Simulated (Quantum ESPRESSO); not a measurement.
# MnB: energy over the lowest, ferro ++++ against volume, fitted and tested on a withheld row

System: MnB, 4 Mn and 4 B in the cell, space group Pnma. From the study “MnB: orders under volume”.

Method: PBE; plane waves with GBRV 1.5 PBE potentials (Quantum ESPRESSO 7.5). Settings shared by all rows: cutoff 544.23 eV, 6×10×8 k-mesh, fermi-dirac occupations, smearing width 0.05 eV.

The table, with one value held back:

```csv
volume (factor),"energy over the lowest, ferro ++++ (meV an atom)"
0.92,21.42
0.96,0.00
1,?
1.04,27.41
1.08,67.65
```

What energy over the lowest, ferro ++++ should the row at volume = 1 factor hold? Fit a suitable law to the other rows.

**Law.** Energy against volume follows the Birch–Murnaghan form, which is a polynomial in the Eulerian strain: second order (which fixes B′ at 4), a parabola in t = (V/1)^(−2/3) − 1. In symbols, E = c0 + c1 t + c2 t², with energy over the lowest, ferro ++++ in meV an atom.

**Fit.** Least squares on 4 rows gives c0 = 3.5696, c1 = -538.078 and c2 = 14870.2.

```csv
volume (factor),t,computed,fit,computed − fit
0.92,0.057162,21.42,21.400,0.020
0.96,0.027588,0.00,0.043,-0.043
1.04,-0.025808,27.41,27.361,0.049
1.08,-0.050013,67.65,67.676,-0.026
```

The slope vanishes at t = 0.01809, so the minimum lies at V = 1 × (1 + t)^(−3/2) = 0.9735. That is the minimum of this magnetic state alone.

Shape and fractional positions are held, so this modulus can lie above that of a cell free to relax.

**Prediction.** At volume = 1 factor, t = 0, so the law predicts 3.570 meV an atom. The computed value is 3.53 meV an atom, 0.040 below the prediction. The row lies between fitted rows, so this is an interpolation.

Measured cost of this study's runs, whether or not they are used above (Quantum ESPRESSO's pw.x, SCF, MnB, 8 atoms, k-mesh 6×10×8, cutoff 544.2 eV), all on 4 MPI ranks of Arm Neoverse V1, shared host:

| level | runs | wall time |
| --- | --- | --- |
| PBE, spin-polarised | 10 | 2.3 to 4.5 min each |
| PBE | 5 | 56 to 90 s each |

[Logs and program files are shortened in this print: banners, set-up blocks, solver, clock and traceback lines can be left out without a mark of their own.]

[Logs are printed without paths, hosts, clocks, repeated set-up lines and the standing remarks that a program may print on its own settings, such as how far it seeks lower states.]

[Hosts, paths, dates, database ids (printed as entryN), source tags and the programs' standing remarks are cut or masked in the printed files.]

[Where a cell is said to come from a database of computed structures, the database is the Materials Project.]
